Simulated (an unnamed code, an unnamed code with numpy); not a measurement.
# HfO2: deformation potentials from strained cells, part 2 of 2

Aim: how do the band edges of HfO2 move and split under small strains? The cell was relaxed beforehand at this level; its volume lies 0.9 % over that of the starting entry.

unnamed code; DFT PBEsol, scalar-relativistic, plane waves, PAW; PAW set soft_1.

So far. Step 5 (Strained cell: uniform, -0.5 %): The pressure is 3.49 GPa.

## 9. Strained cell: along z, -0.5 %

The opposite sign, so that central differences cancel the even orders.

The cell differs from the one that the last finished run ended in (c 3.226 → 3.194 Å).

Contents of input.yaml:

```yaml
crystal:
  lattice:
    - [4.8309001334, 0.0, 0.0]
    - [0.0, 4.8309001334, 0.0]
    - [0.0, 0.0, 3.1940409635]
  atoms:
    - { symbol: Hf, position: [0.0, 0.0, 0.0] }
    - { symbol: Hf, position: [0.5, 0.5, 0.5] }
    - { symbol: O, position: [0.194963545, 0.805036455, 0.5] }
    - { symbol: O, position: [0.305036455, 0.305036455, 0.0] }
    - { symbol: O, position: [0.694963545, 0.694963545, 0.0] }
    - { symbol: O, position: [0.805036455, 0.194963545, 0.5] }
kpoints:
  mp_grid: { grid: [4, 4, 6] }
hamiltonian:
  xc: pbesol
  pseudopotentials: { kind: paw, paw: { folder: soft_1 }, xc_functional: pbe }
scf:
  occupations: { method: gaussian, width: 0.01 }
  n_extra_bands: 9
output:
  forces: true
  stress: true
  eigenvalues: true
  eigenstates:
    kpoints:
      - [0.0, 0.0, 0.0]
      - [0.0, 0.5, 0.5]
      - [0.5, 0.0, 0.5]
      - [0.5, 0.5, 0.0]
      - [0.0, 0.0, 0.0]
  write_potential: true
  volumetric_format: npy
basis:
  ecutwfc: 600.0
relax:
  adjacent_minimum: "off"
  f_tol: 0.002
  max_steps: 30
```

The run is started by

```
$ dft run input.yaml --threads 4 --pin off --max-ram 16384MiB --backend cpu --events-out ev --progress --plain --runs-dir out
```

Numbers of over 12 decimals in the logs are rounded to 6 here.

The log of the run:

```text
[...]
Crystal: 6 atoms, lattice volume = 74.541 Å³
Basis set: ecut = 600 eV, 2497 PW (Γ), exchange–correlation on 80×80×54 points (8 copies of the dense FFT grid, shifted against one another)
Bands: 47, of which v1, the nominal top of the filled ones, is band 38 counted from 1 (37 counted from 0)
Symmetry: 16 space group operations
[...]
--- Relaxed structure (3 steps of the walk, 3 accepted, 0 SCFs on fresh bases) ---
  F+E_penalty+E_count = -33451.80146485 eV   max|allowed force component| = 7.059e-6 eV/Å
  atoms:
    - { symbol: Hf, position: [0, 0, 0] }
    - { symbol: Hf, position: [0.5, 0.5, 0.500000] }
    - { symbol: O, position: [0.195274, 0.804726, 0.500000] }
    - { symbol: O, position: [0.304726, 0.304726, 0] }
    - { symbol: O, position: [0.695274, 0.695274, 0] }
    - { symbol: O, position: [0.804726, 0.195274, 0.500000] }
[key lines of the parts left out:]
SCF converged after 5 iterations
Free energy (F): -33451.801465 eV
Fermi energy:    13.315838 eV
P = ⅓ Tr σ = 1.3131 GPa (13.131 kbar)
```

Elapsed: 14 s, on 4 threads of Arm Neoverse N1, shared host; peak memory 0.52 GiB.

From the run's Fermi level; bands 1 to 38 are filled. Levels at the listed points:

| k1 | k2 | k3 | band 36 (eV) | band 37 (eV) | band 38 (eV) | band 39 (eV) | band 40 (eV) | band 41 (eV) |
| --- | --- | --- | --- | --- | --- | --- | --- | --- |
| 0 | 0 | 0 | -2.347 | -2.347 | -1.947 | 1.947 | 2.156 | 3.275 |
| 0 | 0.5 | 0.5 | -3.651 | -2.817 | -2.817 | 2.19 | 2.19 | 4.437 |
| 0.5 | 0 | 0.5 | -3.651 | -2.817 | -2.817 | 2.19 | 2.19 | 4.437 |
| 0.5 | 0.5 | 0 | -2.986 | -2.696 | -2.696 | 2.211 | 2.211 | 3.721 |
| 0 | 0 | 0 | -2.347 | -2.347 | -1.947 | 1.947 | 2.156 | 3.275 |

## 10. Deformation potentials

Levels of different cells share no zero. Differences between bands need none; single edges are taken against the potential at the nuclei and a deep semicore band.

This step: DFT PBEsol, scalar-relativistic, plane waves, PAW; PAW set soft_1 (unnamed code with numpy post-processing).

This step gave:

```yaml
modulus_for_uniform_scaling_voigt: 224.9 GPa
conduction_volume_potential: 3.188 eV, from the deepest semicore band
valence_volume_potential: 5.769 eV, from the deepest semicore band
longitudinal_constants: 275, 275, 473 GPa, along x, y and z of the run's Cartesian frame, ions relaxed
effective_acoustic_potentials: 5.03, 6.24 eV, electrons and holes, as the scattering model takes them: the volume part, with a shear part where a uniaxial potential or b and d were obtained; below cubic symmetry the r.m.s. over the strain directions that were run, each counted once
bulk_modulus: 218.3 GPa
volume_deformation_potential_of_the_gap: -2.581 eV, dE_gap/dlnV
pressure_coefficient_of_the_gap: 13.9 meV/GPa
```

Central differences at +-0.005; hydro per unit volume strain; mean over a degenerate set; potential at the nuclei: smooth potential under a Gaussian of 0.2 Å, mean over atoms; neither reference gives absolute potentials. Deformation, by row:

```csv
strain,band,point,kx (Å⁻¹),ky (Å⁻¹),kz (Å⁻¹),"dE/d(strain), from the electrostatic potential at the nuclei (eV)",the same from the deepest semicore band (eV),lowest branch less the mean (eV),highest branch less the mean (eV)
hydro,conduction,Γ,0,0,0,0.451,3.188,-,-
hydro,conduction,R,0,-0.65,-0.979,0.121,2.857,0,0
hydro,conduction,M,-0.65,-0.65,0,0.174,2.911,0,0
hydro,valence,Γ,0,0,0,3.032,5.769,-,-
xx,conduction,Γ,0,0,0,-1.016,1.289,-,-
xx,conduction,R,0,-0.65,-0.979,2.563,4.869,0,0
xx,conduction,R,-0.65,0,-0.979,-3.383,-1.077,0,0
xx,conduction,M,-0.65,-0.65,0,-1.546,0.759,0,0
xx,valence,Γ,0,0,0,2.728,5.034,-,-
zz,conduction,Γ,0,0,0,3.387,6.994,-,-
zz,conduction,R,0,-0.65,-0.979,1.181,4.787,0,0
zz,conduction,M,-0.65,-0.65,0,3.613,7.22,0,0
zz,valence,Γ,0,0,0,3.645,7.252,-,-
```

One per cent more volume, by uniform scaling, moves the gap of 3.89 eV by -26 meV.

## 11. What came out

| Quantity | Value |
| --- | --- |
| modulus for uniform scaling (Voigt) | 224.9 GPa |
| conduction volume potential | 3.188 eV, from the deepest semicore band |
| valence volume potential | 5.769 eV, from the deepest semicore band |
| longitudinal constants | 275, 275, 473 GPa, along x, y and z of the run's Cartesian frame, ions relaxed |
| effective acoustic potentials | 5.03, 6.24 eV, electrons and holes, as the scattering model takes them: the volume part, with a shear part where a uniaxial potential or b and d were obtained; below cubic symmetry the r.m.s. over the strain directions that were run, each counted once |
| bulk modulus | 218.3 GPa |
| volume deformation potential of the gap | -2.581 eV, dE_gap/dlnV |
| pressure coefficient of the gap | 13.9 meV/GPa |

**Reading.** The gap changes by -2.58 eV per unit of uniform volume strain, and by 14 meV per GPa of hydrostatic pressure. Uniform shrinking of the cell opens the gap. Pressure strains the axes unevenly, so the pressure coefficient follows from the strain along each axis and is not the volume potential over the bulk modulus. Differences between bands need no reference. Shifts of a single edge depend on the reference, and neither one used here is absolute. Spin–orbit coupling is left out, which can shift and split bands of the heavier elements. The PAW files were made for PBE, whichever functional acts on the valence electrons. Below cubic symmetry pressure strains the axes unequally, so the pressure coefficient is built from the potentials along the axes and differs from −a/B.

[Launcher and loader lines and one remark on files are left out of these logs.]

[Logs are printed without paths, hosts, clocks, repeated set-up lines and the standing remarks that a program may print on its own settings, such as how far it seeks lower states.]

[Hosts, paths, dates, database ids (printed as entryN), source tags and the programs' standing remarks are cut or masked in the printed files.]
